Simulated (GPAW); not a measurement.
## Be5Fe: cost and accuracy of the plane-wave cutoff

Wanted: the cheapest choice of the plane-wave cutoff that holds the magnetic results of Be5Fe.

Method: PBE; plane waves with GPAW's PAW setups, scalar-relativistic, in GPAW 26.7.0.

### Step 1. Starting point

Symmetry: F-43m, No. 216, cubic system. The conventional cell has a = 5.839 Å, b = 5.839 Å, c = 5.839 Å, α = 90.00°, β = 90.00°, γ = 90.00°. Nearest to Be lie 9 Be at 2.05 to 2.42 Å and 3 Fe at 2.42 Å. Nearest to Be lie 12 Be at 2.42 Å and 4 Fe at 2.53 Å. Nearest to Fe lie 16 Be at 2.42 to 2.53 Å. Farther neighbours are not listed.

As a file:

```cif
data_structure
_symmetry_space_group_name_H-M 'P 1'
_symmetry_Int_Tables_number 1
_cell_length_a 4.1285
_cell_length_b 4.1285
_cell_length_c 4.1285
_cell_angle_alpha 60.000
_cell_angle_beta 60.000
_cell_angle_gamma 60.000
_cell_volume 49.76
loop_
_atom_site_label
_atom_site_type_symbol
_atom_site_fract_x
_atom_site_fract_y
_atom_site_fract_z
_atom_site_occupancy
Be1 Be 0.87576 0.87576 0.87576 1
Be2 Be 0.87576 0.87576 0.37273 1
Be3 Be 0.87576 0.37273 0.87576 1
Be4 Be 0.37273 0.87576 0.87576 1
Be5 Be 0.50000 0.50000 0.50000 1
Fe6 Fe 0.25000 0.25000 0.25000 1
```

The cell comes from a database of computed structures and need not be the stable phase.

### Step 2. Rung 1 (250 eV), start ferro +

The ladder starts at a low cutoff and climbs, to see from where on the results stand still.

Input file order1.py:

```python
import json
import numpy as np
from ase import Atoms
from ase.parallel import paropen, parprint
from gpaw import GPAW

atoms = Atoms(['Be', 'Be', 'Be', 'Be', 'Be', 'Fe'],
    cell=[[0.0, 2.91930543, 2.91930543],
         [2.91930543, 0.0, 2.91930543],
         [2.91930543, 2.91930543, 0.0]],
    scaled_positions=[[0.87575571, 0.87575571, 0.87575571],
         [0.87575571, 0.87575571, 0.37273286],
         [0.87575571, 0.37273286, 0.87575571],
         [0.37273286, 0.87575571, 0.87575571],
         [0.5, 0.5, 0.5],
         [0.25, 0.25, 0.25]],
    pbc=True,
    magmoms=[0.0, 0.0, 0.0, 0.0, 0.0, 2.8])
atoms.calc = GPAW(mode={'name': 'pw', 'ecut': 250},
    xc='PBE',
    kpts={'size': (8, 8, 8), 'gamma': True},
    occupations={'name': 'fermi-dirac', 'width': 0.05},
    convergence={'density': 1e-05, 'energy': 1e-05},
    maxiter=200,
    symmetry={'tolerance': 1e-4},
    txt='order1.txt')
e = atoms.get_potential_energy(force_consistent=True)
res = {'free_energy': e, 'energy_sigma0': atoms.get_potential_energy(), 'fermi_energy': atoms.calc.get_fermi_level()}
res['moments'] = atoms.get_magnetic_moments().tolist()
res['total'] = atoms.get_magnetic_moment()
parprint('site moments (muB):', np.round(res['moments'], 3))
parprint(f"total moment: {res['total']:.3f} muB")
parprint(f'free energy: {e:.6f} eV')
atoms.calc.write('order1.gpw')
with paropen('results.json', 'w') as f:
    json.dump(res, f)
```

The run is started by

```sh
$ OMP_NUM_THREADS=1 mpirun -n 2 gpaw python order1.py > order1.log
```

Log:

```text
site moments (muB): [-1.000e-03 -1.000e-03 -1.000e-03 -1.000e-03  2.000e-03  1.346e+00]
total moment: 1.479 muB
free energy: -27.703508 eV

--- order1.txt ---
Input parameters:
  mode=PW(ecut=250),
  convergence={'density': 1e-05, 'energy': 1e-05},
  kpts=MonkhorstPack(size=(8, 8, 8), gamma=True),
  maxiter=200,
  occupations=Occupations(name='fermi-dirac', width=0.05),
  symmetry=Symmetry(tolerance=0.0001),
  xc=XC(name='PBE')

Diagonalizing LCAO Hamiltonian
Converting LCAO to pw mode

                   Be
              Bee
                  Be

            Be

       Fe

Atoms  # Å, Bohr magnetons
|   | symbol |        x |        y |        z |    initial magnetic moments |
|---|--------|----------|----------|----------|-----------------------------|
| 0 |     Be | 5.113197 | 5.113197 | 5.113197 | ( 0.0000,  0.0000,  0.0000) |
| 1 |     Be | 3.644719 | 3.644719 | 5.113197 | ( 0.0000,  0.0000,  0.0000) |
| 2 |     Be | 3.644719 | 5.113197 | 3.644719 | ( 0.0000,  0.0000,  0.0000) |
| 3 |     Be | 5.113197 | 3.644719 | 3.644719 | ( 0.0000,  0.0000,  0.0000) |
| 4 |     Be | 2.919305 | 2.919305 | 2.919305 | ( 0.0000,  0.0000,  0.0000) |
| 5 |     Fe | 1.459653 | 1.459653 | 1.459653 | ( 0.0000,  0.0000,  2.8000) |

Unit cell  # Å
| periodic |        x |        y |        z |  lengths |    angles |
|----------|----------|----------|----------|----------|-----------|
|      yes | 0.000000 | 2.919305 | 2.919305 | 4.128521 | 60.000000 |
|      yes | 2.919305 | 0.000000 | 2.919305 | 4.128521 | 60.000000 |
|      yes | 2.919305 | 2.919305 | 0.000000 | 4.128521 | 60.000000 |

Number of symmetries: 24

BZ-sampling:
  Number of BZ points: 512
  Number of IBZ points: 29

  Monkhorst-Pack size: [8, 8, 8]
  Monkhorst-Pack shift: [0.0625, 0.0625, 0.0625]

Plane wave coefficients: 459
Cutoff: 250.0 eV

Spin-components: 2 (collinear spins)
Bands:           17
Projectors:      21
Spin-degeneracy: 1
Datatype:        complex128

Parallelization:
  kpt:    2
  domain: 1
  band:   1

Density:
  Valence electrons: 18.0
  Components: 2
  Grid points: [16 16 16]
  Charge: 0.0  # |e|

Potential:
  Grid points: [16 16 16]

[... setups left out ...]
Reference energy: -36610.379468  # eV

eigensolver:
  PPCG
  Converge bands: occupied
  niter=2

density mixing:
  MSR1-Mixer
  Pratt-step length: 0.05
  Maximum mixing coefficient: 0.75
  Old densities: 10
  SVD Regularization: 0.005
  Good broyden scale: 1.0
  Trust region scale: 1.0
  Backstep threshold: 4.0
  History deletion threshold: 6.0
  Fourier metric: weight=20.0, sigma=0.015

occupation numbers:
  Fermi-Dirac:
    width: 0.0500  # eV

poisson solver:
  ecut: 2000.0  # eV

xc functional:
  name: PBE with 2 nearest neighbor stencil

convergence criteria:
- Maximum integral of absolute [dens]ity change: 1e-05 electrons / valence electron
- Maximum [total energy] change in last 3 cyles: 1e-05 eV / valence electron
- Maximum integral of absolute [eigenst]ate change: 4e-08 eV^2 / valence electron
maximum number of iterations: 200

SCF iterations
|iter     |      energy | eigst |  dens |  magmom |
|---------|-------------|-------|-------|---------|
|iter:   1|       0s |  -28.328793 | +0.10 |       |  +2.8099|
|iter:   2|       1s |  -27.824492 | -1.60 | -0.77 |  +2.7730|
|iter:   3|       1s |  -27.567016 | -2.09 | -0.89 |  +2.6369|
|iter:   4|       2s |  -27.553105 | -2.32 | -1.03 |  +2.3602|
|iter:   5|       2s |  -27.639791 | -2.58 | -1.27 |  +2.0065|
|iter:   6|       2s |  -27.681811 | -2.88 | -1.44 |  +1.6343|
|iter:   7|       3s |  -27.687786 | -3.40 | -1.76 |  +1.4702|
|iter:   8|       3s |  -27.690941 | -4.21 | -2.04 |  +1.4502|
|iter:   9|       4s |  -27.691093 | -4.52 | -2.27 |  +1.4758|
|iter:  10|       4s |  -27.691109c| -5.85 | -3.11 |  +1.4781|
|iter:  11|       5s |  -27.691124c| -6.49 | -3.42 |  +1.4795|
|iter:  12|       5s |  -27.691124c| -7.68c| -3.94 |  +1.4792|
|iter:  13|       5s |  -27.691123c| -8.19c| -4.38 |  +1.4790|
|iter:  14|       6s |  -27.691123c| -8.61c| -5.10c|  +1.4790|

Converged in 14 steps
Energy contributions relative to reference atoms: (reference = -36610.379468)

Energy contributions:
  Kinetic:          19.942020
  Coulomb:         -10.088905
  Zero:              0.085392
  External:          0.000000
  Xc:              -37.617247
  Entropy:          -0.024769
  Spinorbit:         0.000000
  ----------------------------
  Free energy:     -27.703508
  Extrapolated:    -27.691123

dipole moment: (7.193928, 7.193928, 7.193928)  # |e|*Ang

Total magnetic moment: (0.000000, 0.000000, 1.479005)

Local magnetic moments
|        x |        y |         z |
|----------|----------|-----------|
| 0.000000 | 0.000000 | -0.001125 |  # Be   0
| 0.000000 | 0.000000 | -0.001125 |  # Be   1
| 0.000000 | 0.000000 | -0.001125 |  # Be   2
| 0.000000 | 0.000000 | -0.001125 |  # Be   3
| 0.000000 | 0.000000 |  0.002232 |  # Be   4
| 0.000000 | 0.000000 |  1.346110 |  # Fe   5

Fermi level: 7.415
Eigenvalues  # (at kpt = [0.000, 0.000, 0.000])
| band index |      eig [eV] | occ [0-1] |      eig [eV] | occ [0-1] |
|------------|---------------|-----------|---------------|-----------|
|          0 |        -2.653 |     1.000 |        -2.580 |     1.000 |
|          1 |         4.137 |     1.000 |         4.317 |     1.000 |
|          2 |         4.137 |     1.000 |         4.622 |     1.000 |
|          3 |         4.137 |     1.000 |         4.622 |     1.000 |
|          4 |         4.219 |     1.000 |         4.622 |     1.000 |
|          5 |         5.262 |     1.000 |         6.097 |     1.000 |
|          6 |         5.262 |     1.000 |         6.097 |     1.000 |
|          7 |         8.017 |     0.000 |         8.582 |     0.000 |
|          8 |         8.017 |     0.000 |         8.582 |     0.000 |
|          9 |         8.017 |     0.000 |         8.582 |     0.000 |
|         10 |        10.998 |     0.000 |        11.446 |     0.000 |
|         11 |        10.998 |     0.000 |        11.446 |     0.000 |
|         12 |        10.998 |     0.000 |        11.446 |     0.000 |
|         13 |        11.622 |     0.000 |        11.825 |     0.000 |
|         14 |        12.433 |     0.000 |        12.844 |     0.000 |
|        ... |               |           |               |           |
|         16 |        14.614 |     0.000 |        14.692 |     0.000 |

No gap
No difference between direct/indirect transitions
```

Run time: 8.5 s. Hardware: 2 MPI ranks of Arm Neoverse V2, shared host; peak memory 0.32 GiB; 17 s of CPU time.

Spin moment in the augmentation sphere by atom:

| atom | spin moment in the augmentation sphere (μB) |
| --- | --- |
| Be1 | 0.00 |
| Be2 | 0.00 |
| Be3 | 0.00 |
| Be4 | 0.00 |
| Be5 | 0.00 |
| Fe6 | 1.35 |

This step gave:

```
magnetization : 1.479 μB
final state   : ferromagnetic
```

After 14 cycles the largest moment stands at 1.35 μB.

### Step 3. Rung 2 (325 eV), start ferro +

order1.py is the script of step 2 with these lines changed:

```diff
@@ -18,3 +18,3 @@
     magmoms=[0.0, 0.0, 0.0, 0.0, 0.0, 2.8])
-atoms.calc = GPAW(mode={'name': 'pw', 'ecut': 250},
+atoms.calc = GPAW(mode={'name': 'pw', 'ecut': 325},
     xc='PBE',
```

Log:

```text
site moments (muB): [-1.000e-03 -1.000e-03 -1.000e-03 -1.000e-03  2.000e-03  1.345e+00]
total moment: 1.479 muB
free energy: -27.812274 eV

--- order1.txt ---
Input parameters:
  mode=PW(ecut=325),
  convergence={'density': 1e-05, 'energy': 1e-05},
  kpts=MonkhorstPack(size=(8, 8, 8), gamma=True),
  maxiter=200,
  occupations=Occupations(name='fermi-dirac', width=0.05),
  symmetry=Symmetry(tolerance=0.0001),
  xc=XC(name='PBE')

Diagonalizing LCAO Hamiltonian
Converting LCAO to pw mode

                   Be
              Bee
                  Be

            Be

       Fe

Atoms  # Å, Bohr magnetons
|   | symbol |        x |        y |        z |    initial magnetic moments |
|---|--------|----------|----------|----------|-----------------------------|
| 0 |     Be | 5.113197 | 5.113197 | 5.113197 | ( 0.0000,  0.0000,  0.0000) |
| 1 |     Be | 3.644719 | 3.644719 | 5.113197 | ( 0.0000,  0.0000,  0.0000) |
| 2 |     Be | 3.644719 | 5.113197 | 3.644719 | ( 0.0000,  0.0000,  0.0000) |
| 3 |     Be | 5.113197 | 3.644719 | 3.644719 | ( 0.0000,  0.0000,  0.0000) |
| 4 |     Be | 2.919305 | 2.919305 | 2.919305 | ( 0.0000,  0.0000,  0.0000) |
| 5 |     Fe | 1.459653 | 1.459653 | 1.459653 | ( 0.0000,  0.0000,  2.8000) |

Number of symmetries: 24

BZ-sampling:
  Number of BZ points: 512
  Number of IBZ points: 29

  Monkhorst-Pack size: [8, 8, 8]
  Monkhorst-Pack shift: [0.0625, 0.0625, 0.0625]

Plane wave coefficients: 684
Cutoff: 325.0 eV

Spin-components: 2 (collinear spins)
Bands:           17
Projectors:      21
Spin-degeneracy: 1
Datatype:        complex128

Parallelization:
  kpt:    2
  domain: 1
  band:   1

[...]
|iter:  14|      10s |  -27.799884c| -8.48c| -5.08c|  +1.4788|

Converged in 14 steps
Energy contributions relative to reference atoms: (reference = -36610.379468)

Energy contributions:
  Kinetic:          20.946518
  Coulomb:         -11.218575
  Zero:              0.171844
  External:          0.000000
  Xc:              -37.687280
  Entropy:          -0.024781
  Spinorbit:         0.000000
  ----------------------------
  Free energy:     -27.812274
  Extrapolated:    -27.799884

dipole moment: (7.193493, 7.193493, 7.193493)  # |e|*Ang

Total magnetic moment: (0.000000, 0.000000, 1.478826)

Local magnetic moments
|        x |        y |         z |
|----------|----------|-----------|
| 0.000000 | 0.000000 | -0.001116 |  # Be   0
| 0.000000 | 0.000000 | -0.001116 |  # Be   1
| 0.000000 | 0.000000 | -0.001116 |  # Be   2
| 0.000000 | 0.000000 | -0.001116 |  # Be   3
| 0.000000 | 0.000000 |  0.002238 |  # Be   4
| 0.000000 | 0.000000 |  1.345028 |  # Fe   5

Fermi level: 7.414
Eigenvalues  # (at kpt = [0.000, 0.000, 0.000])
| band index |      eig [eV] | occ [0-1] |      eig [eV] | occ [0-1] |
|------------|---------------|-----------|---------------|-----------|
|          0 |        -2.653 |     1.000 |        -2.581 |     1.000 |
|          1 |         4.132 |     1.000 |         4.315 |     1.000 |
|          2 |         4.132 |     1.000 |         4.618 |     1.000 |
|          3 |         4.132 |     1.000 |         4.618 |     1.000 |
|          4 |         4.217 |     1.000 |         4.618 |     1.000 |
[...]
|         12 |        10.997 |     0.000 |        11.445 |     0.000 |
|         13 |        11.622 |     0.000 |        11.825 |     0.000 |
|         14 |        12.432 |     0.000 |        12.844 |     0.000 |
|        ... |               |           |               |           |
|         16 |        14.614 |     0.000 |        14.692 |     0.000 |

No gap
No difference between direct/indirect transitions
```

The job ended after 13 s (2 MPI ranks; peak memory 0.34 GiB).

Spin moment in the augmentation sphere by atom:

| atom | spin moment in the augmentation sphere (μB) |
| --- | --- |
| Be1 | 0.00 |
| Be2 | 0.00 |
| Be3 | 0.00 |
| Be4 | 0.00 |
| Be5 | 0.00 |
| Fe6 | 1.35 |

Read from the output:

```yaml
magnetization: 1.479 μB
final_state: ferromagnetic
```

The largest moment is that of rung 1, at 1.5 times its CPU time.

### Step 4. Rung 3 (400 eV), start ferro +

order1.py is the script of step 3 with these lines changed:

```diff
@@ -18,3 +18,3 @@
     magmoms=[0.0, 0.0, 0.0, 0.0, 0.0, 2.8])
-atoms.calc = GPAW(mode={'name': 'pw', 'ecut': 325},
+atoms.calc = GPAW(mode={'name': 'pw', 'ecut': 400},
     xc='PBE',
```

Log:

```text
site moments (muB): [-1.00e-03 -1.00e-03 -1.00e-03 -1.00e-03  2.00e-03  1.35e+00]
total moment: 1.479 muB
free energy: -27.932674 eV

--- order1.txt ---
Input parameters:
  mode=PW(ecut=400),
  convergence={'density': 1e-05, 'energy': 1e-05},
  kpts=MonkhorstPack(size=(8, 8, 8), gamma=True),
  maxiter=200,
  occupations=Occupations(name='fermi-dirac', width=0.05),
  symmetry=Symmetry(tolerance=0.0001),
[...]
|          4 |         4.214 |     1.000 |         4.617 |     1.000 |
[...]
|         12 |        10.991 |     0.000 |        11.439 |     0.000 |
|         13 |        11.620 |     0.000 |        11.822 |     0.000 |
|         14 |        12.423 |     0.000 |        12.834 |     0.000 |
|        ... |               |           |               |           |
|         16 |        14.609 |     0.000 |        14.686 |     0.000 |

No gap
No difference between direct/indirect transitions

[key lines of the parts left out:]
Free energy:     -27.932674
Converged in 14 steps
dipole moment: (7.205508, 7.205508, 7.205508)  # |e|*Ang
Fermi level: 7.411
```

The job ended after 12 s (2 MPI ranks; peak memory 0.36 GiB; 24 s of CPU time).

Read from the output:

| Property | Result |
| --- | --- |
| magnetization | 1.479 μB |
| final state | ferromagnetic |
| largest moment | 1.350 μB |

The largest moment is that of rung 2, at 0.95 times its CPU time.

### Step 5. Rung 4 (500 eV), start ferro +

order1.py is the script of step 4 with these lines changed:

```diff
@@ -18,3 +18,3 @@
     magmoms=[0.0, 0.0, 0.0, 0.0, 0.0, 2.8])
-atoms.calc = GPAW(mode={'name': 'pw', 'ecut': 400},
+atoms.calc = GPAW(mode={'name': 'pw', 'ecut': 500},
     xc='PBE',
```

Log:

```text
site moments (muB): [-1.00e-03 -1.00e-03 -1.00e-03 -1.00e-03  2.00e-03  1.35e+00]
total moment: 1.478 muB
free energy: -28.048903 eV

--- order1.txt ---
Input parameters:
  mode=PW(ecut=500),
  convergence={'density': 1e-05, 'energy': 1e-05},
  kpts=MonkhorstPack(size=(8, 8, 8), gamma=True),
  maxiter=200,
  occupations=Occupations(name='fermi-dirac', width=0.05),
  symmetry=Symmetry(tolerance=0.0001),
[...]
|          4 |         4.212 |     1.000 |         4.614 |     1.000 |
[...]
|         12 |        10.990 |     0.000 |        11.437 |     0.000 |
|         13 |        11.618 |     0.000 |        11.820 |     0.000 |
|         14 |        12.420 |     0.000 |        12.831 |     0.000 |
|        ... |               |           |               |           |
|         16 |        14.606 |     0.000 |        14.683 |     0.000 |

No gap
No difference between direct/indirect transitions

[key lines of the parts left out:]
Free energy:     -28.048903
Converged in 14 steps
dipole moment: (7.213203, 7.213203, 7.213203)  # |e|*Ang
Fermi level: 7.408
```

Wall time 21 s (2 MPI ranks); peak memory 0.4 GiB.

Read from the output:

```
magnetization  : 1.478 μB
final state    : ferromagnetic
largest moment : 1.350 μB
```

The largest moment is that of rung 3, at 1.8 times its CPU time.

### Step 6. Rung 5 (650 eV), start ferro +

order1.py is the script of step 5 with these lines changed:

```diff
@@ -18,3 +18,3 @@
     magmoms=[0.0, 0.0, 0.0, 0.0, 0.0, 2.8])
-atoms.calc = GPAW(mode={'name': 'pw', 'ecut': 500},
+atoms.calc = GPAW(mode={'name': 'pw', 'ecut': 650},
     xc='PBE',
```

Log:

```text
site moments (muB): [-1.000e-03 -1.000e-03 -1.000e-03 -1.000e-03  2.000e-03  1.351e+00]
total moment: 1.479 muB
free energy: -28.071485 eV

--- order1.txt ---
Input parameters:
  mode=PW(ecut=650),
  convergence={'density': 1e-05, 'energy': 1e-05},
  kpts=MonkhorstPack(size=(8, 8, 8), gamma=True),
  maxiter=200,
  occupations=Occupations(name='fermi-dirac', width=0.05),
  symmetry=Symmetry(tolerance=0.0001),
[...]
|          4 |         4.210 |     1.000 |         4.613 |     1.000 |
[...]
|         12 |        10.988 |     0.000 |        11.435 |     0.000 |
|         13 |        11.617 |     0.000 |        11.818 |     0.000 |
|         14 |        12.417 |     0.000 |        12.828 |     0.000 |
|        ... |               |           |               |           |
|         16 |        14.604 |     0.000 |        14.681 |     0.000 |

No gap
No difference between direct/indirect transitions

[key lines of the parts left out:]
Free energy:     -28.071485
Converged in 14 steps
dipole moment: (7.213496, 7.213496, 7.213496)  # |e|*Ang
Fermi level: 7.407
```

Run time: 24 s. Hardware: 2 MPI ranks; peak memory 0.43 GiB.

Read from the output:

```
magnetization  : 1.479 μB
final state    : ferromagnetic
largest moment : 1.351 μB
```

The largest moment is that of rung 4, at 1.1 times its CPU time.

### Step 7. Rung 6 (800 eV), start ferro +

order1.py is the script of step 6 with these lines changed:

```diff
@@ -18,3 +18,3 @@
     magmoms=[0.0, 0.0, 0.0, 0.0, 0.0, 2.8])
-atoms.calc = GPAW(mode={'name': 'pw', 'ecut': 650},
+atoms.calc = GPAW(mode={'name': 'pw', 'ecut': 800},
     xc='PBE',
```

Log:

```text
site moments (muB): [-1.000e-03 -1.000e-03 -1.000e-03 -1.000e-03  2.000e-03  1.352e+00]
total moment: 1.479 muB
free energy: -28.093337 eV

--- order1.txt ---
Input parameters:
  mode=PW(ecut=800),
  convergence={'density': 1e-05, 'energy': 1e-05},
  kpts=MonkhorstPack(size=(8, 8, 8), gamma=True),
  maxiter=200,
  occupations=Occupations(name='fermi-dirac', width=0.05),
  symmetry=Symmetry(tolerance=0.0001),
[...]
|          4 |         4.210 |     1.000 |         4.613 |     1.000 |
[...]
|         12 |        10.987 |     0.000 |        11.434 |     0.000 |
|         13 |        11.617 |     0.000 |        11.818 |     0.000 |
|         14 |        12.414 |     0.000 |        12.825 |     0.000 |
|        ... |               |           |               |           |
|         16 |        14.603 |     0.000 |        14.680 |     0.000 |

No gap
No difference between direct/indirect transitions

[key lines of the parts left out:]
Free energy:     -28.093337
Converged in 14 steps
dipole moment: (7.216139, 7.216139, 7.216139)  # |e|*Ang
Fermi level: 7.406
```

Wall time 35 s (2 MPI ranks); peak memory 0.47 GiB.

Read from the output:

```
magnetization  : 1.479 μB
final state    : ferromagnetic
largest moment : 1.352 μB
```

The largest moment is that of rung 5, at 1.5 times its CPU time.

### Step 8. The rungs together

Ladder, by row:

| rung | cutoff (eV) | state from the first start | moment, first (μB) | CPU time (s) |
| --- | --- | --- | --- | --- |
| 1 | 250 | ferromagnetic | 1.346 | 16.78 |
| 2 | 325 | ferromagnetic | 1.345 | 25.68 |
| 3 | 400 | ferromagnetic | 1.35 | 24.35 |
| 4 | 500 | ferromagnetic | 1.35 | 42.8 |
| 5 | 650 | ferromagnetic | 1.351 | 46.93 |
| 6 | 800 | ferromagnetic | 1.352 | 70.44 |

### Step 9. Results

```yaml
range_of_the_moment_in_the_table_first_start: 1.35 to 1.35 μB
range_of_cpu_time: 17 s to 70 s
first_rung_from_which_all_stay_within_0p03_mu_b_of_the_last: 1
```

In words: From rung 1 on the result stays within 0.0069 μB of the last rung, inside the margin of 0.03 μB set for it, at 24 % of the last rung's cost. Only the parallel start was run, so no other order was compared.

[Logs and program files are shortened in this print: banners, set-up blocks, solver, clock and traceback lines can be left out without a mark of their own.]

[Logs are printed without paths, hosts, clocks, repeated set-up lines and the standing remarks that a program may print on its own settings, such as how far it seeks lower states.]

[Hosts, paths, dates, database ids (printed as entryN), source tags and the programs' standing remarks are cut or masked in the printed files.]

[Where a cell is said to come from a database of computed structures, the database is the Materials Project.]
